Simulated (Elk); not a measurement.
**Does SrCrO3 carry moments in Elk?**

Wanted: the moments of SrCrO3 and the energy gained by spin polarisation.

Program: Elk 11.2.3 (patched build). Level of theory: LDA (Perdew-Wang); all-electron APW+lo, Dirac cores, scalar-relativistic bands. Results are calculated unless marked as measured.

**1. Set-up**

The structure is cubic, space group Pm-3m (No. 221). The conventional cell has a = 3.893 Å, b = 3.893 Å, c = 3.893 Å, α = 90.00°, β = 90.00°, γ = 90.00°. Nearest to Sr lie 12 O at 2.75 Å. Nearest to Cr lie 6 O at 1.95 Å. O has 2 Cr at 1.95 Å and 4 Sr at 2.75 Å nearest. Farther neighbours and most contacts between anions are not listed.

Structure file:

```cif
data_structure
_symmetry_space_group_name_H-M 'P 1'
_symmetry_Int_Tables_number 1
_cell_length_a 3.8932
_cell_length_b 3.8932
_cell_length_c 3.8932
_cell_angle_alpha 90.000
_cell_angle_beta 90.000
_cell_angle_gamma 90.000
_cell_volume 59.01
loop_
_atom_site_label
_atom_site_type_symbol
_atom_site_fract_x
_atom_site_fract_y
_atom_site_fract_z
_atom_site_occupancy
Sr1 Sr 0.50000 0.50000 0.50000 1
Cr2 Cr 0.00000 0.00000 0.00000 1
O3 O 0.50000 0.00000 0.00000 1
O4 O 0.00000 0.50000 0.00000 1
O5 O 0.00000 0.00000 0.50000 1
```

The cell comes from a database of computed structures and need not be the stable phase.

**2. Order 1, typed as ferro +**

Parallel moments need no larger cell; this start tests for a ferromagnetic state only.

The last three numbers of an atom's line are a seed field in its sphere. It points against the wanted moment and shrinks by the factor reducebf each loop.

elk.in

```
tasks
  0

xctype
  3

rgkmax
  7.0

nempty
  14

swidth
  0.002

reducebf
  0.6

epsengy
  1e-05

maxscl
  100

lmaxi
  3

spinpol
  .true.

sppath
  './'

avec
  7.35708930730 0.00000000000 0.00000000000
  0.00000000000 7.35708930730 0.00000000000
  0.00000000000 0.00000000000 7.35708930730

atoms
  3
  'Sr.in'
  1
  0.5000000000 0.5000000000 0.5000000000   0.000000 0.000000 0.000000
  'Cr.in'
  1
  0.0000000000 0.0000000000 0.0000000000   0.000000 0.000000 -0.450000
  'O.in'
  3
  0.5000000000 0.0000000000 0.0000000000   0.000000 0.000000 0.000000
  0.0000000000 0.5000000000 0.0000000000   0.000000 0.000000 0.000000
  0.0000000000 0.0000000000 0.5000000000   0.000000 0.000000 0.000000

ngridk
  6 6 6
```

Run with:

```bash
$ OMP_NUM_THREADS=2 elk
```

Numbers of over 12 decimals in the logs are rounded to 6 here.

The log of the run:

```text
┌─────────────────────────┐
│ Elk code version 11.2.3 │
└─────────────────────────┘

All units are atomic (Hartree, Bohr, etc.)

┌─────────────────────────────────────────────────┐
│ Ground-state run starting from atomic densities │
└─────────────────────────────────────────────────┘

Lattice vectors :
   7.357089307       0.000000000       0.000000000
   0.000000000       7.357089307       0.000000000
   0.000000000       0.000000000       7.357089307

Reciprocal lattice vectors :
  0.8540314036       0.000000000       0.000000000
   0.000000000      0.8540314036       0.000000000
   0.000000000       0.000000000      0.8540314036

Unit cell volume      :    398.2154299
Brillouin zone volume :   0.6229045759

Muffin-tin inner radius fraction :   0.1000000000E-01

Nuclei treated as point charges

Species : 1 (Sr)
 parameters loaded from : Sr.in
 name : strontium
 nuclear charge    :   -38.00000000
 electronic charge :    38.00000000
 atomic mass :    159721.4892
 muffin-tin radius :    2.600000000
 number of radial points in muffin-tin :    597
 inner part over the whole radius :   0.9909106339E-02
 number on inner part of muffin-tin    :    424
 approximate nuclear radius :   0.8067967193E-04
 number of mesh points to nuclear radius :    208
 atomic positions (lattice), magnetic fields (Cartesian) :
  1 :   0.00000000  0.00000000  0.00000000    0.00000000  0.00000000  0.00000000

Species : 2 (Cr)
 parameters loaded from : Cr.in
 name : chromium
 nuclear charge    :   -24.00000000
 electronic charge :    24.00000000
 atomic mass :    94783.09202
 muffin-tin radius :    2.073454088
 number of radial points in muffin-tin :    497
 inner part over the whole radius :   0.9978945515E-02
 number on inner part of muffin-tin    :    349
 approximate nuclear radius :   0.6987106690E-04
 number of mesh points to nuclear radius :    166
 atomic positions (lattice), magnetic fields (Cartesian) :
  1 :   0.50000000  0.50000000  0.50000000    0.00000000  0.00000000 -0.45000000

Species : 3 (O)
 parameters loaded from : O.in
 name : oxygen
 nuclear charge    :   -8.000000000
 electronic charge :    8.000000000
 atomic mass :    29165.12205
 muffin-tin radius :    1.555090566
 number of radial points in muffin-tin :    297
 inner part over the whole radius :   0.9680561950E-02
 number on inner part of muffin-tin    :    203
 approximate nuclear radius :   0.5115538663E-04
 number of mesh points to nuclear radius :     88
 atomic positions (lattice), magnetic fields (Cartesian) :
  1 :   0.00000000  0.50000000  0.50000000    0.00000000  0.00000000  0.00000000
  2 :   0.50000000  0.00000000  0.50000000    0.00000000  0.00000000  0.00000000
  3 :   0.50000000  0.50000000  0.00000000    0.00000000  0.00000000  0.00000000

Total number of atoms per unit cell :    5
Total muffin-tin volume :    158.2201399
 ratio of muffin-tin to unit cell volume :   0.3973229766

Spin treatment :
 spin-polarised
 global magnetic field (Cartesian) :    0.000000000       0.000000000       0.000000000
 collinear magnetisation in z-direction

Number of Bravais lattice symmetries :   48
Number of crystal symmetries         :   48
Crystal has inversion symmetry
Real symmetric eigensolver will be used

k-point grid :      6     6     6
k-point offset :    0.000000000       0.000000000       0.000000000
k-point set is reduced with full crystal symmetry group
Total number of k-points :       20

Muffin-tin radius times maximum |G+k| :    7.000000000
 using average radius
Maximum |G+k| for APW functions       :    3.747834641
Maximum (1/2)|G+k|²                   :    7.023132248
Maximum |G| for potential and density :    12.00000000
Constant for pseudocharge density :    8
 order of it for each species :   15  15  15
 order of it for pair densities of each species (exact exchange by exxq0 0: 15) :   15  12   5
Radial integration step length :    1

G-vector grid sizes :     30    30    30
Number of G-vectors :    11633

Maximum angular momentum used for
 APW functions            :    8
 outer part of muffin-tin :    6
 inner part of muffin-tin :    3

Total nuclear charge    :   -86.00000000
Total core charge       :    44.00000000
Total valence charge    :    42.00000000
Total excess charge     :    0.000000000
Total electronic charge :    86.00000000

Effective Wigner radius, rₛ :    1.033975721

Number of empty states         :     70
Total number of valence states :    184
Total number of core states    :     44

Third-order local-orbitals added for an l without core states : T
Total number of local-orbitals :     55

Exchange-correlation functional :      3     0     0
 Perdew-Wang/Ceperley-Alder, Phys. Rev. B 45, 13244 (1992)
 gradient requirement :    0
 local density approximation (LDA)

Smearing type :    3
 Fermi-Dirac
Smearing width :   0.2000000000E-02
Effective electronic temperature (K) :    631.5500496

Mixing type :    3
 Broyden mixing, J. Phys. A: Math. Gen. 17, L317 (1984)

Kohn-Sham potential initialised from atomic data

┌──────────────────────────────┐
│ Self-consistent loop started │
└──────────────────────────────┘

┌─────────────────┐
│ Loop number : 1 │
└─────────────────┘

Energies :
 Fermi                       :     0.262456
 sum of occupied eigenvalues :     -2595.9438044065
 electron kinetic            :      4549.0288616655
 core electron kinetic       :      4355.2720301128
 Coulomb                     :     -8826.1227601511
 Coulomb potential           :     -6922.3947316532
 nuclear-nuclear             :     -620.86754846010
 electron-nuclear            :     -9502.3010959027
 Hartree                     :      1297.0458842117
 Madelung                    :     -5364.9253943245
 xc potential                :     -222.50573755449
 xc effective B-field        :    -0.60101529237538E-01
 external B-field            :      0.000000
 exchange                    :     -165.32190100007
 correlation                 :     -7.190299
 electron entropic           :    -0.85112961649296E-03
 total energy                :     -4449.6069494574
 (external B-field energy excluded from total)

Density of states at Fermi energy :    63.70222125
 (states/Hartree/unit cell)

Estimated indirect band gap :   0.2799204687E-02
 from k-point 10 to k-point 1
Estimated direct band gap   :   0.4566003325E-02
 at k-point 7

Charges :
 core                        :    44.00000000
 valence                     :    42.00000000
 interstitial                :    6.757066274
 muffin-tins (core leakage)
  species : 1 (Sr)
   atom 1                    :    35.90601797     (  0.2479066919E-04)
  species : 2 (Cr)
   atom 1                    :    20.45731390     ( -0.3443202825E-05)
  species : 3 (O)
[...]
atom 1                    :    1.586920160
  species : 3 (O)
   atom 1                    :   0.1691662705E-01
   atom 2                    :   0.1691662705E-01
   atom 3                    :   0.1691662705E-01
 total in muffin-tins        :    1.656936071
 total moment                :    1.978003859

┌─────────────────┐
│ Loop number : 2 │
└─────────────────┘

Energies :
 Fermi                       :     0.258021
 sum of occupied eigenvalues :     -2595.9862591912
 electron kinetic            :      4548.9664114722
 core electron kinetic       :      4355.2682999608
 Coulomb                     :     -8826.2934156676
 Coulomb potential           :     -6922.2646278799
 nuclear-nuclear             :     -620.86754846010
 electron-nuclear            :     -9502.7741548619
 Hartree                     :      1297.3482876544
 Madelung                    :     -5365.1611017276
 xc potential                :     -222.61641019883
 xc effective B-field        :    -0.61237906615311E-01
 external B-field            :      0.000000
 exchange                    :     -165.31813168990
 correlation                 :     -7.189872
 electron entropic           :    -0.85871487671504E-03
 total energy                :     -4449.8358668405
 (external B-field energy excluded from total)

Density of states at Fermi energy :    64.37279770
 (states/Hartree/unit cell)

Estimated indirect band gap :   0.3933176827E-02
 from k-point 10 to k-point 1
Estimated direct band gap   :   0.4403154003E-02
 at k-point 7

Charges :
 core                        :    44.00000000
 valence                     :    42.00000000
 interstitial                :    6.772449828
 muffin-tins (core leakage)
  species : 1 (Sr)
   atom 1                    :    35.90805775     (  0.2476824316E-04)
  species : 2 (Cr)
   atom 1                    :    20.49272454     ( -0.3443208518E-05)
  species : 3 (O)
   atom 1                    :    7.608922625     ( -0.4140540362E-05)
   atom 2                    :    7.608922625     ( -0.4140540362E-05)
   atom 3                    :    7.608922625     ( -0.4140540362E-05)
 total in muffin-tins        :    79.22755017
 total calculated charge     :    85.99945715
 total charge                :    86.00000000
 error                       :   0.5428482299E-03

Moments :
 interstitial                :   0.3135390839
 muffin-tins
  species : 1 (Sr)
   atom 1                    :   0.1779034476E-01
  species : 2 (Cr)
   atom 1                    :    1.604786082
  species : 3 (O)
   atom 1                    :   0.1633900778E-01
   atom 2                    :   0.1633900778E-01
   atom 3                    :   0.1633900778E-01
 total in muffin-tins        :    1.671593450
 total moment                :    1.985132534

RMS change in Kohn-Sham potential (target) :   0.4051687533     (  0.1000000000E-05)
Absolute change in total energy (target)   :   0.2289173831     (  0.1000000000E-04)

[... loops 3 to 19 left out ...]

┌──────────────────┐
│ Loop number : 20 │
└──────────────────┘

Energies :
 Fermi                       :     0.258890
 sum of occupied eigenvalues :     -2589.1381875631
 electron kinetic            :      4553.8950249142
 core electron kinetic       :      4355.3778904831
 Coulomb                     :     -8831.1442257792
 Coulomb potential           :     -6914.7549608161
 nuclear-nuclear             :     -620.86754846010
 electron-nuclear            :     -9520.0797234968
 Hartree                     :      1309.8030461778
 Madelung                    :     -5373.7667453711
 xc potential                :     -228.22158461697
 xc effective B-field        :    -0.56667040238464E-01
 external B-field            :      0.000000
 exchange                    :     -165.27190721448
 correlation                 :     -7.182993
 electron entropic           :    -0.12203337482577E-02
 total energy                :     -4449.7053211029
 (external B-field energy excluded from total)

Density of states at Fermi energy :    86.13951677
 (states/Hartree/unit cell)

Estimated indirect band gap :   0.1531047292E-02
 from k-point 14 to k-point 17
Estimated direct band gap   :   0.7052620352E-02
 at k-point 4

Charges :
 core                        :    44.00000000
 valence                     :    42.00000000
 interstitial                :    7.180622742
 muffin-tins (core leakage)
  species : 1 (Sr)
   atom 1                    :    35.99594556     (  0.2371892781E-04)
  species : 2 (Cr)
   atom 1                    :    21.91338907     ( -0.3443306005E-05)
  species : 3 (O)
   atom 1                    :    6.970014210     ( -0.4138048463E-05)
   atom 2                    :    6.970014210     ( -0.4138048463E-05)
   atom 3                    :    6.970014210     ( -0.4138048463E-05)
 total in muffin-tins        :    78.81937726
 total calculated charge     :    85.99970134
 total charge                :    86.00000000
 error                       :   0.2986597266E-03

Moments :
 interstitial                :   0.1456439164
 muffin-tins
  species : 1 (Sr)
   atom 1                    :   0.3270046568E-02
  species : 2 (Cr)
   atom 1                    :    1.608048579
  species : 3 (O)
   atom 1                    :   0.2822676259E-01
   atom 2                    :   0.2822676259E-01
   atom 3                    :   0.2822676259E-01
 total in muffin-tins        :    1.695998913
 total moment                :    1.841642830

RMS change in Kohn-Sham potential (target) :   0.3122678841E-06 (  0.1000000000E-05)
Absolute change in total energy (target)   :   0.9675960428E-05 (  0.1000000000E-04)

Convergence targets achieved

┌──────────────────┐
│ Loop number : 21 │
└──────────────────┘

Energies :
 Fermi                       :     0.258889
 sum of occupied eigenvalues :     -2589.1381850927
 electron kinetic            :      4553.8950207043
 core electron kinetic       :      4355.3778909245
 Coulomb                     :     -8831.1442196570
 Coulomb potential           :     -6914.7549656035
 nuclear-nuclear             :     -620.86754846010
 electron-nuclear            :     -9520.0797064078
 Hartree                     :      1309.8030352109
 Madelung                    :     -5373.7667368552
 xc potential                :     -228.22157307051
 xc effective B-field        :    -0.56667033075776E-01
 external B-field            :      0.000000
 exchange                    :     -165.27190692811
 correlation                 :     -7.182993
 electron entropic           :    -0.12203332307716E-02
 total energy                :     -4449.7053189029
 (external B-field energy excluded from total)

Density of states at Fermi energy :    86.13946942
 (states/Hartree/unit cell)

Estimated indirect band gap :   0.1531043227E-02
 from k-point 14 to k-point 17
Estimated direct band gap   :   0.7052532090E-02
 at k-point 4

Charges :
 core                        :    44.00000000
 valence                     :    42.00000000
 interstitial                :    7.180622737
 muffin-tins (core leakage)
  species : 1 (Sr)
   atom 1                    :    35.99594553     (  0.2371892657E-04)
  species : 2 (Cr)
   atom 1                    :    21.91338804     ( -0.3443306980E-05)
  species : 3 (O)
   atom 1                    :    6.970014566     ( -0.4138048164E-05)
   atom 2                    :    6.970014566     ( -0.4138048164E-05)
   atom 3                    :    6.970014566     ( -0.4138048164E-05)
 total in muffin-tins        :    78.81937726
 total calculated charge     :    85.99970134
 total charge                :    86.00000000
 error                       :   0.2986598192E-03

Moments :
 interstitial                :   0.1456404478
 muffin-tins
  species : 1 (Sr)
   atom 1                    :   0.3269545838E-02
  species : 2 (Cr)
   atom 1                    :    1.608047366
  species : 3 (O)
   atom 1                    :   0.2822888865E-01
   atom 2                    :   0.2822888865E-01
   atom 3                    :   0.2822888865E-01
 total in muffin-tins        :    1.696003578
 total moment                :    1.841644025

┌──────────────────────────────┐
│ Self-consistent loop stopped │
└──────────────────────────────┘

Wrote STATE.OUT
```

Elapsed: 2.2 min, on 2 threads of Arm Neoverse V2, shared host; peak memory 0.16 GiB.

Spin moment in the muffin-tin sphere by atom:

```
atom  spin moment in the muffin-tin sphere (μB)
 Sr1                                       0.00
 Cr2                                       1.61
  O3                                       0.03
  O4                                       0.03
  O5                                       0.03
```

This step gave:

| Quantity | Value |
| --- | --- |
| density of states at the Fermi level | 3.166 states/eV/cell |
| moment between the spheres | 0.1456 μB |
| magnetization | 1.842 μB |
| final state | ferromagnetic |

After 21 cycles the largest moment stands at 1.61 μB.

[end of part 1 of 2]

[Logs and program files are shortened in this print: banners, set-up blocks, solver, clock and traceback lines can be left out without a mark of their own.]

[Logs are printed without paths, hosts, clocks, repeated set-up lines and the standing remarks that a program may print on its own settings, such as how far it seeks lower states.]

[Hosts, paths, dates, database ids (printed as entryN), source tags and the programs' standing remarks are cut or masked in the printed files.]

[Where a cell is said to come from a database of computed structures, the database is the Materials Project.]
